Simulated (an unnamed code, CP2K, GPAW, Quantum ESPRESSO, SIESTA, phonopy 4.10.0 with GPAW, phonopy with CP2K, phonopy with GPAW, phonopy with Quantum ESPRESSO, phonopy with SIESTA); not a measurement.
# BaTiO3 (Pm-3m): frozen phonons in the unit cell, part 2 of 4

Is this structure of BaTiO3 (Pm-3m) stable at the zone centre, and do the programs agree?

unnamed code; DFT LDA, scalar-relativistic, plane waves, PAW (first level; the others are named where they enter).

So far. Step 4 (Relaxing the cell and atoms): Little changed from the start: no atom moved by 0.005 Å and no cell edge by 0.1 %. Step 5 (Tight relaxation): The pressure is down to 6.2e-4 GPa, small enough for phonons. The relaxed cell has a = 3.935 Å (conventional setting).

## (6) Reference phonons by linear response

Linear response needs no supercell and no finite shift, so it serves as the reference. The response to a field is asked too, for the Born charges and infrared strengths.

Input file input.yaml:

```yaml
crystal:
  lattice:
    - [3.9345182367, 0.0, 0.0]
    - [0.0, 3.9345182367, 0.0]
    - [0.0, 0.0, 3.9345182367]
  atoms:
    - { symbol: Ba, position: [0.5, 0.5, 0.5] }
    - { symbol: Ti, position: [0.0, 0.0, 0.0] }
    - { symbol: O, position: [0.5, 0.0, 0.0] }
    - { symbol: O, position: [0.0, 0.5, 0.0] }
    - { symbol: O, position: [0.0, 0.0, 0.5] }
kpoints:
  mp_grid: { grid: [6, 6, 6] }
hamiltonian:
  xc: lda
scf:
  occupations: { method: fixed }
output:
  eigenvalues: true
phonons:
  method: dfpt
  dielectric: true
  rigid_motions: translations
```

Launch:

```sh
dft run input.yaml --threads 4 --pin off --max-ram 9216MiB --backend cpu --events-out ev --progress --plain --runs-dir out
```

Numbers of over 12 decimals in the logs are rounded to 6 here.

The program printed:

```text
[...]
Crystal: 5 atoms, lattice volume = 60.908 Å³
Basis set: ecut = 420 eV, 1213 PW (Γ), exchange–correlation on 54×54×54 points (8 copies of the dense FFT grid, shifted against one another)
Bands: 25, of which v1, the nominal top of the filled ones, is band 20 counted from 1 (19 counted from 0)
Symmetry: 48 space group operations
k-points: 80 of 216 (irreducible under 2 space group operations, time reversal used)
[...]
SCF iter   1: F=—  HF=-9904.536677 eV  |F-HF|=—  |Δ(HF+E_count)|=         —  Δρ=1.85e-2  dr2=1.99e-1  ethr=1.77e-3  ⟨swp⟩=4.3  Hψ=8417  notcnv=0  defer=184
[...]
SCF iter   9: F=-9904.495271 eV  HF=-9904.495271 eV  |F-HF|=3.46e-11  |Δ(HF+E_count)|=  5.82e-11  Δρ=3.12e-7  dr2=4.86e-11  ethr=1.00e-12  ⟨swp⟩=12.9  Hψ=14746  notcnv=0
SCF 1 converged in 9 iterations: F = -9904.495271 eV  dr2 = 4.86e-11
[...]
DFPT response loops at Γ: preconditioner auto → none (the input reference at scf.mixing.eps_inf says where Resta's filter doesn't serve); β = 0.50; Broyden in place of MSR1
── the response to a field inside a basis, on 8×8×8 k-points: an SCF that follows is theirs, and a resumed run solves both again ──
Bands: 21, of which v1, the nominal top of the filled ones, is band 20 counted from 1 (19 counted from 0)
k-points: 20 of 512
[...]
Eigensolver: Dense (20 Hₖ)
SCF iter   1: F=—  HF=-9904.498119 eV  |F-HF|=—  |Δ(HF+E_count)|=         —  Δρ=6.61e-4  dr2=4.53e-5  ethr=1.00e-1
[...]
SCF iter   5: F=-9904.498099 eV  HF=-9904.498099 eV  |F-HF|=5.73e-9  |Δ(HF+E_count)|=   7.33e-8  Δρ=3.73e-6  dr2=8.78e-9  ethr=8.11e-10
SCF 1 converged in 5 iterations: F = -9904.498099 eV  dr2 = 8.78e-9
[...]
SCF converged after 9 iterations
Free energy (F): -9904.495271 eV
[...]
Internal energy: -9904.495271 eV  (E = F + TS)
E sigma→0 (E₀):  -9904.495271 eV
Fermi energy:    10.667249 eV
[...]
--- Band table (eV; the first three rows and the last of 80) ---
  k-point 0: bands = [... 16 lower, 9.4506, 10.6259, 10.6259, 10.6259, 12.4944, 12.4944, 12.4944, 15.0382, ... 1 higher]
  k-point 1: bands = [... 16 lower, 9.2076, 9.9610, 10.4228, 10.4228, 12.5305, 13.0718, 13.0718, 15.0455, ... 1 higher]
  k-point 2: bands = [... 16 lower, 8.8528, 9.0446, 10.1246, 10.1246, 12.6051, 14.0080, 14.0080, 15.0516, ... 1 higher]
  k-point 79: bands = [... 16 lower, 8.3676, 10.6672, 10.6672, 10.6672, 15.1890, 15.1890, 15.1890, 17.7048, ... 1 higher]
--- Phonons (Γ-DFPT): 4 representative perturbations + reference, on 80 of 216 k-points (Σ response iterations 12) ---
  k mesh reduced under 2 symmetry operations, with k and −k counted as one. Each operation leaves every solved perturbation unchanged. A smaller set is not considered because the run solves the response to a homogeneous field
  ASR residual: 1.516e-4 → 0.000e0 eV/Å²; symmetrization residual: 6.228e-6 eV/Å²
  ASR residual per site (eV/Å²): 1.57e-5 1.52e-4 4.78e-5 4.78e-5 4.78e-5
  Γ frequencies (cm⁻¹): -159.74 -159.74 -159.74 0.00 0.00 0.00 180.59 180.59 180.59 282.77 282.77 282.77 479.74 479.74 479.74
  ε∞ (high-frequency dielectric tensor):
        6.715209    -0.000000     0.000000
       -0.000000     6.715209     0.000000
        0.000000     0.000000     6.715209
  softest optical mode at Γ: -159.74 cm⁻¹; the repairs (sum rule, projections) moved no ω² at Γ by more than (1.56 cm⁻¹)²
  Born effective charges Z* (e; rows j = field, columns β = displacement):
    site 0:
         2.78298   -0.00000    0.00000
        -0.00000    2.78298   -0.00000
         0.00000    0.00000    2.78298
    site 1:
         7.34056    0.00000    0.00000
        -0.00000    7.34056    0.00000
        -0.00000    0.00000    7.34056
    site 2:
        -5.77534   -0.00000   -0.00000
         0.00000   -2.17410   -0.00000
        -0.00000    0.00000   -2.17410
    site 3:
        -2.17410    0.00000    0.00000
         0.00000   -5.77534   -0.00000
         0.00000    0.00000   -2.17410
    site 4:
        -2.17410    0.00000   -0.00000
        -0.00000   -2.17410   -0.00000
        -0.00000    0.00000   -5.77534
  Z* charge neutrality: 1.950e-3 e pre-enforcement
  solved inside a basis spanned on kpoints, on 8×8×8 k-points, its susceptibility summed on 10×10×10: ε∞ is read to err by 2.1e-2, Z* by 3.2e-2 e (field_mesh: kpoints solves on kpoints); Z* is corrected for what the basis lacks
  optical modes at Γ without the LO–TO term, one row a degenerate level:
      ω (cm⁻¹)  modes    IR ((D/Å)²/amu)
       -159.74      3           249.5290
        180.59      3             5.8784
        282.77      3             0.0000
        479.74      3            11.5976
  optical modes at Γ + LO–TO along q̂ = [1.0000, 0.0000, 0.0000]:
      ω (cm⁻¹)  modes    IR ((D/Å)²/amu)
       -159.74      2           166.3527
        176.23      1             0.0440
        180.59      2             3.9189
        282.77      3             0.0000
        456.19      1             3.8519
        479.74      2             7.7317
        679.85      1            85.1057
  optical modes at Γ + LO–TO along q̂ = [0.0000, 1.0000, 0.0000]:
      ω (cm⁻¹)  modes    IR ((D/Å)²/amu)
       -159.74      2           166.3527
        176.23      1             0.0440
        180.59      2             3.9189
        282.77      3             0.0000
        456.19      1             3.8519
        479.74      2             7.7317
        679.85      1            85.1057
  optical modes at Γ + LO–TO along q̂ = [0.0000, 0.0000, 1.0000]:
      ω (cm⁻¹)  modes    IR ((D/Å)²/amu)
       -159.74      2           166.3527
        176.23      1             0.0440
        180.59      2             3.9189
        282.77      3             0.0000
        456.19      1             3.8519
        479.74      2             7.7317
        679.85      1            85.1057
```

Wall time 22 s (4 threads of Intel Xeon Platinum 8488C (Sapphire Rapids), shared host); peak memory 0.89 GiB; 76 s of CPU time.

Numbers from this step:

* sum-rule residual before enforcement: 1.52e-4 eV/Å²
* miss of the charge sum rule: 0.001950 e
* estimated error of the dielectric tensor: 0.02145
* estimated error of the Born charges: 0.03166 e
* highest optical zone-centre mode (no LO-TO term): 479.7 cm⁻¹
* lowest optical zone-centre mode: -159.7 cm⁻¹
* mean high-frequency dielectric constant: 6.715
* largest Born charge in size (third of the trace): 7.341 e
* highest mode moved by the LO-TO term: 679.9 cm⁻¹

No LO-TO term; unit eigenvectors of the mass-weighted matrix. Modes at Γ, with each element's share of the kinetic energy (negative means imaginary):

| mode | frequency (cm⁻¹) | symmetry | Ba % | Ti % | O % |
| --- | --- | --- | --- | --- | --- |
| 1 | -159.7 | T1u | 0 | 46 | 54 |
| 2 | -159.7 | T1u | 0 | 46 | 54 |
| 3 | -159.7 | T1u | 0 | 46 | 54 |
| 4 | 0.0 | T1u | 59 | 21 | 21 |
| 5 | 0.0 | T1u | 59 | 21 | 21 |
| 6 | 0.0 | T1u | 59 | 21 | 21 |
| 7 | 180.6 | T1u | 41 | 32 | 27 |
| 8 | 180.6 | T1u | 41 | 32 | 27 |
| 9 | 180.6 | T1u | 41 | 32 | 27 |
| 10 | 282.8 | T2u | 0 | 0 | 100 |
| 11 | 282.8 | T2u | 0 | 0 | 100 |
| 12 | 282.8 | T2u | 0 | 0 | 100 |
| 13 | 479.7 | T1u | 0 | 2 | 98 |
| 14 | 479.7 | T1u | 0 | 2 | 98 |
| 15 | 479.7 | T1u | 0 | 2 | 98 |

Displacements in mode 1 (-159.7 cm⁻¹), the largest set to 1:
```
Ba1  0.00  0.01  0.00
Ti2  0.00  0.70  0.04
O3   0.00 -0.61 -0.04
O4   0.00 -1.00 -0.04
O5   0.00 -0.61 -0.06
```

Displacements in mode 13 (479.7 cm⁻¹), the largest set to 1:
```
Ba1  0.00  0.00 -0.01
Ti2  0.00 -0.05  0.11
O3   0.00  0.31 -0.64
O4   0.00 -0.49 -0.64
O5   0.00  0.31  1.00
```

Transverse modes; imaginary modes left out. Lines of the infrared spectrum (strongest = 100):

| position (cm⁻¹) | label | IR intensity ((D/Å)²/amu), degenerate modes summed, relative |
| --- | --- | --- |
| 181 | T1u | 51 |
| 283 | T2u | 0.0 |
| 480 | T1u | 100 |

The lowest optical mode at Γ is imaginary, 160i cm⁻¹.

## (7) Forces on displaced atoms, GPAW LDA

At the zone centre all cells move alike, so single atoms of the unit cell are moved, by 0.03 Å along the few directions that symmetry leaves unlike. Plane waves don't move with the atoms and converge with the cutoff; the PAW setups add fixed atomic parts.

This step: DFT LDA, scalar-relativistic, plane waves, GPAW PAW setups (GPAW 26.7.0).

Input file forces.py:

```python
import os
import numpy as np
from ase.io import read, write
from gpaw import GPAW, PW, FermiDirac
from glob import glob
from ase.parallel import parprint, world

def calculator(label):
    return GPAW(mode=PW(400), xc='LDA', kpts={'size': (6, 6, 6), 'gamma': True}, occupations=FermiDirac(0.01),
                convergence={'forces': 1e-4, 'density': 1e-7}, maxiter=200, txt=label + '.txt')

forces = []
for name in sorted(glob('POSCAR-*')):
    atoms = read(name, format='vasp')
    atoms.calc = calculator(name.replace('POSCAR', 'disp'))
    forces.append(atoms.get_forces())
    parprint(name, 'energy', round(atoms.get_potential_energy(), 6), 'eV  largest force', round(float(abs(forces[-1]).max()), 5), 'eV/A', flush=True)
if world.rank == 0:
    np.save('forces.npy', np.array(forces))
```

Input file POSCAR:

```
Ba Ti O 
 1.0000000000000000
     3.9345182367053648    0.0000000000000000    0.0000000000000000
     0.0000000000000000    3.9345182367053648    0.0000000000000000
     0.0000000000000000    0.0000000000000000    3.9345182367053648
 Ba  Ti  O  
   1   1   3
Direct
  0.5000000000000000  0.5000000000000000  0.5000000000000000
  0.0000000000000000  0.0000000000000000 -0.0000000000000000
  0.5000000000000000 -0.0000000000000000 -0.0000000000000000
  0.0000000000000000  0.5000000000000000 -0.0000000000000000
  0.0000000000000000  0.0000000000000000  0.5000000000000000
```

Input file displace.py:

```python
import phonopy
from phonopy.interface.calculator import read_crystal_structure, write_supercells_with_displacements

cell, info = read_crystal_structure('POSCAR', interface_mode='vasp')
ph = phonopy.Phonopy(cell, supercell_matrix=[1, 1, 1], primitive_matrix='P')
ph.generate_displacements(distance=0.03)
write_supercells_with_displacements('vasp', ph.supercell, ph.supercells_with_displacements)
ph.save('phonopy_disp.yaml')
print(len(ph.supercells_with_displacements), 'displaced supercells of', len(ph.supercell), 'atoms')
```

Launch:

```sh
python displace.py
mpirun -n 4 gpaw python forces.py
```

The program printed:

```text
POSCAR-001 energy -38.085074 eV  largest force 0.21792 eV/A
POSCAR-002 energy -38.088513 eV  largest force 0.14264 eV/A
POSCAR-003 energy -38.085442 eV  largest force 0.15018 eV/A
```

Worked out from the results:

* net force left over, by displaced cell: 9.00e-5, 5.20e-4, 0.00121 eV/Å

The largest force components lie between 0.14 and 0.22 eV/Å.

## (8) Force constants by phonopy, GPAW LDA

Forces over shifts give the constants, symmetry fills in the rest, and the drift of the forces is removed so that the acoustic modes vanish at Γ.

Input file phonons.py:

```python
import numpy as np
import phonopy

ph = phonopy.load('phonopy_disp.yaml', produce_fc=False, is_nac=False)
f = np.load('forces.npy')
ph.forces = f - f.mean(axis=1, keepdims=True)
ph.produce_force_constants()
ph.symmetrize_force_constants()
ph.run_qpoints([[0, 0, 0]])
print('THz', np.round(ph.qpoints.frequencies[0], 3))
ph.set_irreps([0, 0, 0], degeneracy_tolerance=0.05)
ph.show_irreps()
```

Launch:

```sh
python phonons.py
```

The program printed:

```text
THz [-5.876 -5.876 -5.876 -0.     0.     0.     5.611  5.611  5.611  8.668
  8.668  8.668 15.012 15.012 15.012]

-------------------------------
  Irreducible representations
-------------------------------
q-point: [0. 0. 0.]
Point group: m-3m
Point group at q-point: m-3m

Original rotation matrices:

     1         2         3         4         5         6
 --------  --------  --------  --------  --------  --------
  1  0  0  -1  0  0   0 -1  0   0  1  0  -1  0  0   1  0  0
  0  1  0   0 -1  0   1  0  0  -1  0  0   0 -1  0   0  1  0
  0  0  1   0  0 -1   0  0  1   0  0 -1   0  0  1   0  0 -1

     7         8         9        10        11        12
 --------  --------  --------  --------  --------  --------
  0  1  0   0 -1  0   1  0  0  -1  0  0   0 -1  0   0  1  0
 -1  0  0   1  0  0   0 -1  0   0  1  0  -1  0  0   1  0  0
  0  0  1   0  0 -1   0  0 -1   0  0  1   0  0 -1   0  0  1

    13        14        15        16        17        18
 --------  --------  --------  --------  --------  --------
 -1  0  0   1  0  0   0  1  0   0 -1  0   0  0  1   0  0 -1
  0  1  0   0 -1  0   1  0  0  -1  0  0   1  0  0  -1  0  0
  0  0 -1   0  0  1   0  0 -1   0  0  1   0  1  0   0 -1  0

    19        20        21        22        23        24
 --------  --------  --------  --------  --------  --------
  0  0  1   0  0 -1   0  0  1   0  0 -1   0  0  1   0  0 -1
  0 -1  0   0  1  0  -1  0  0   1  0  0   0  1  0   0 -1  0
  1  0  0  -1  0  0   0 -1  0   0  1  0  -1  0  0   1  0  0

    25        26        27        28        29        30
 --------  --------  --------  --------  --------  --------
  0  0 -1   0  0  1   0  0 -1   0  0  1   0  0 -1   0  0  1
  1  0  0  -1  0  0   0 -1  0   0  1  0  -1  0  0   1  0  0
  0 -1  0   0  1  0  -1  0  0   1  0  0   0  1  0   0 -1  0

    31        32        33        34        35        36
 --------  --------  --------  --------  --------  --------
  0  0 -1   0  0  1   0  1  0   0 -1  0   1  0  0  -1  0  0
[...]
37        38        39        40        41        42
 --------  --------  --------  --------  --------  --------
[...]
43        44        45        46        47        48
 --------  --------  --------  --------  --------  --------
[...]
Transformation matrix:

 1.000  0.000  0.000
 0.000  1.000  0.000
 0.000  0.000  1.000

Rotation matrices after transformation matrix:

     E         i        C4        S4       C4^2       sgh
 --------  --------  --------  --------  --------  --------
[...]
C4        S4       C4^2       sgh       C2        sgd
 --------  --------  --------  --------  --------  --------
[...]
C4^2       sgh       C2        sgd       C3        S6
 --------  --------  --------  --------  --------  --------
[...]
C2        sgd       C3        S6        C4        S4
 --------  --------  --------  --------  --------  --------
[...]
C3        S6        C2        sgd       C3        S6
 --------  --------  --------  --------  --------  --------
[...]
C4        S4        C3        S6        C4        S4
 --------  --------  --------  --------  --------  --------
[...]
0  1  0   0 -1  0   0  0  1   0  0 -1   0  0  1   0  0 -1
  1  0  0  -1  0  0   1  0  0  -1  0  0   0 -1  0   0  1  0

    C3        S6        C2        sgd       C3        S6
 --------  --------  --------  --------  --------  --------
  0 -1  0   0  1  0  -1  0  0   1  0  0   0 -1  0   0  1  0
  0  0  1   0  0 -1   0  0  1   0  0 -1   0  0 -1   0  0  1
 -1  0  0   1  0  0   0  1  0   0 -1  0   1  0  0  -1  0  0

    C2        sgd       C3        S6        C4        S4
 --------  --------  --------  --------  --------  --------
 -1  0  0   1  0  0   0  1  0   0 -1  0   1  0  0  -1  0  0
  0  0 -1   0  0  1   0  0 -1   0  0  1   0  0 -1   0  0  1
  0 -1  0   0  1  0  -1  0  0   1  0  0   0  1  0   0 -1  0

Character table:

  1 (  -5.876): T1u
    ( 3,   0.0) ( 3, 180.0) ( 1,   0.0) ( 1, 180.0) ( 1, 180.0) ( 1,   0.0)
    ( 1,   0.0) ( 1, 180.0) ( 1, 180.0) ( 1,   0.0) ( 1, 180.0) ( 1,   0.0)
    ( 1, 180.0) ( 1,   0.0) ( 1, 180.0) ( 1,   0.0) ( 0,   0.0) ( 0,   0.0)
    ( 1, 180.0) ( 1,   0.0) ( 0,   0.0) ( 0,   0.0) ( 1,   0.0) ( 1, 180.0)
    ( 0,   0.0) ( 0,   0.0) ( 1, 180.0) ( 1,   0.0) ( 0,   0.0) ( 0,   0.0)
    ( 1,   0.0) ( 1, 180.0) ( 0,   0.0) ( 0,   0.0) ( 1,   0.0) ( 1, 180.0)
    ( 0,   0.0) ( 0,   0.0) ( 1, 180.0) ( 1,   0.0) ( 0,   0.0) ( 0,   0.0)
    ( 1, 180.0) ( 1,   0.0) ( 0,   0.0) ( 0,   0.0) ( 1,   0.0) ( 1, 180.0)

  4 (  -0.000): T1u
    ( 3,   0.0) ( 3, 180.0) ( 1,   0.0) ( 1, 180.0) ( 1, 180.0) ( 1,   0.0)
    ( 1,   0.0) ( 1, 180.0) ( 1, 180.0) ( 1,   0.0) ( 1, 180.0) ( 1,   0.0)
    ( 1, 180.0) ( 1,   0.0) ( 1, 180.0) ( 1,   0.0) ( 0,   0.0) ( 0,   0.0)
    ( 1, 180.0) ( 1,   0.0) ( 0,   0.0) ( 0,   0.0) ( 1,   0.0) ( 1, 180.0)
    ( 0,   0.0) ( 0,   0.0) ( 1, 180.0) ( 1,   0.0) ( 0,   0.0) ( 0,   0.0)
    ( 1,   0.0) ( 1, 180.0) ( 0,   0.0) ( 0,   0.0) ( 1,   0.0) ( 1, 180.0)
    ( 0,   0.0) ( 0,   0.0) ( 1, 180.0) ( 1,   0.0) ( 0,   0.0) ( 0,   0.0)
    ( 1, 180.0) ( 1,   0.0) ( 0,   0.0) ( 0,   0.0) ( 1,   0.0) ( 1, 180.0)

  7 (   5.611): T1u
[...]
10 (   8.668): T2u
[...]
13 (  15.012): T1u
    ( 3,   0.0) ( 3, 180.0) ( 1,   0.0) ( 1, 180.0) ( 1, 180.0) ( 1,   0.0)
    ( 1,   0.0) ( 1, 180.0) ( 1, 180.0) ( 1,   0.0) ( 1, 180.0) ( 1,   0.0)
    ( 1, 180.0) ( 1,   0.0) ( 1, 180.0) ( 1,   0.0) ( 0,   0.0) ( 0,   0.0)
    ( 1, 180.0) ( 1,   0.0) ( 0,   0.0) ( 0,   0.0) ( 1,   0.0) ( 1, 180.0)
    ( 0,   0.0) ( 0,   0.0) ( 1, 180.0) ( 1,   0.0) ( 0,   0.0) ( 0,   0.0)
    ( 1,   0.0) ( 1, 180.0) ( 0,   0.0) ( 0,   0.0) ( 1,   0.0) ( 1, 180.0)
    ( 0,   0.0) ( 0,   0.0) ( 1, 180.0) ( 1,   0.0) ( 0,   0.0) ( 0,   0.0)
    ( 1, 180.0) ( 1,   0.0) ( 0,   0.0) ( 0,   0.0) ( 1,   0.0) ( 1, 180.0)
```

Numbers from this step:

- highest optical zone-centre mode (no LO-TO term): 500.8 cm⁻¹
- lowest optical zone-centre mode: -196 cm⁻¹

No LO-TO term; unit eigenvectors of the mass-weighted matrix. Modes at Γ, with each element's share of the kinetic energy (negative means imaginary):

| mode | frequency (cm⁻¹) | symmetry | Ba % | Ti % | O % |
| --- | --- | --- | --- | --- | --- |
| 1 | -196.0 | T1u | 0 | 46 | 53 |
| 2 | -196.0 | T1u | 0 | 46 | 53 |
| 3 | -196.0 | T1u | 0 | 46 | 53 |
| 4 | 0.0 | T1u | 59 | 21 | 21 |
| 5 | 0.0 | T1u | 59 | 21 | 21 |
| 6 | 0.0 | T1u | 59 | 21 | 21 |
| 7 | 187.2 | T1u | 41 | 31 | 28 |
| 8 | 187.2 | T1u | 41 | 31 | 28 |
| 9 | 187.2 | T1u | 41 | 31 | 28 |
| 10 | 289.1 | T2u | 0 | 0 | 100 |
| 11 | 289.1 | T2u | 0 | 0 | 100 |
| 12 | 289.1 | T2u | 0 | 0 | 100 |
| 13 | 500.8 | T1u | 0 | 2 | 98 |
| 14 | 500.8 | T1u | 0 | 2 | 98 |
| 15 | 500.8 | T1u | 0 | 2 | 98 |

Displacements in mode 2 (-196.0 cm⁻¹), the largest set to 1:
```
Ba1  0.00  0.01  0.00
Ti2  0.02  0.69  0.13
O3  -0.02 -0.57 -0.11
O4  -0.01 -1.00 -0.11
O5  -0.01 -0.57 -0.19
```

Displacements in mode 15 (500.8 cm⁻¹), the largest set to 1:
```
Ba1  0.00  0.00  0.00
Ti2  0.00 -0.04  0.12
O3   0.00  0.22 -0.67
O4   0.00 -0.33 -0.67
O5   0.00  0.22  1.00
```

The highest optical mode goes from 480 cm⁻¹ in the first level to 501 cm⁻¹ in the same cell.

## (9) The two compared: unnamed-code LDA and GPAW LDA 400

Both runs label their modes, so like is set beside like.

Worked out from the results:

```
root-mean-square difference : 21.48 cm⁻¹
largest difference          : 36.3 cm⁻¹
```

Optical modes, paired by symmetry label. Frequencies side by side, by row:

| q (reciprocal lattice) | mode | unnamed-code LDA (cm⁻¹) | GPAW LDA 400 (cm⁻¹) |
| --- | --- | --- | --- |
| 0 0 0 | 1 | -159.7 | -196 |
| 0 0 0 | 2 | -159.7 | -196 |
| 0 0 0 | 3 | -159.7 | -196 |
| 0 0 0 | 7 | 180.6 | 187.2 |
| 0 0 0 | 8 | 180.6 | 187.2 |
| 0 0 0 | 9 | 180.6 | 187.2 |
| 0 0 0 | 10 | 282.8 | 289.1 |
| 0 0 0 | 11 | 282.8 | 289.1 |
| 0 0 0 | 12 | 282.8 | 289.1 |
| 0 0 0 | 13 | 479.7 | 500.8 |
| 0 0 0 | 14 | 479.7 | 500.8 |
| 0 0 0 | 15 | 479.7 | 500.8 |

The largest difference on the solved modes is 36.3 cm⁻¹, 7.6 % of the first level's highest frequency, on a mode that goes from 160i to 196i cm⁻¹.

## (10) Forces on displaced atoms, Quantum ESPRESSO LDA

Plane waves with JTH PAW potentials: the basis doesn't move with the atoms and converges with the cutoff.

This step: DFT LDA, scalar-relativistic, plane waves, JTH PAW pseudopotentials (Quantum ESPRESSO 7.5).

Input file forces.py:

```python
import os
import numpy as np
from ase.io import read, write
from ase.calculators.espresso import Espresso, EspressoProfile
from glob import glob

def calculator(label):
    return Espresso(profile=EspressoProfile(command='mpirun -n 4 pw.x -nk 4', pseudo_dir=os.path.abspath('pseudo')), directory=label,
                    pseudopotentials={'Ba': 'Ba.upf', 'Ti': 'Ti.upf', 'O': 'O.upf'}, kpts=(6, 6, 6),
                    input_data=dict(ecutwfc=50.0, ecutrho=250.0, occupations='smearing', smearing='gaussian', degauss=0.002, conv_thr=1e-10,
                                    mixing_beta=0.7, electron_maxstep=200, tprnfor=True, tstress=False))

forces = []
for name in sorted(glob('POSCAR-*')):
    atoms = read(name, format='vasp')
    atoms.calc = calculator(name.replace('POSCAR', 'disp'))
    forces.append(atoms.get_forces())
    print(name, 'energy', round(atoms.get_potential_energy(), 6), 'eV  largest force', round(float(abs(forces[-1]).max()), 5), 'eV/A', flush=True)
np.save('forces.npy', np.array(forces))
```

POSCAR is that of step 7.

displace.py is that of step 7.

Launch:

```sh
python displace.py
python forces.py
```

The program printed:

```text
POSCAR-001 energy -9885.067237 eV  largest force 0.22191 eV/A
POSCAR-002 energy -9885.070136 eV  largest force 0.11659 eV/A
POSCAR-003 energy -9885.067688 eV  largest force 0.15324 eV/A
```

The largest force components lie between 0.12 and 0.22 eV/Å.

(Continued in part 3 of 4.)

[Host names and launcher messages were left out of these logs when they were recorded.]

[Logs are printed without paths, hosts, clocks, repeated set-up lines and the standing remarks that a program may print on its own settings, such as how far it seeks lower states.]

[Hosts, paths, dates, database ids (printed as entryN), source tags and the programs' standing remarks are cut or masked in the printed files.]
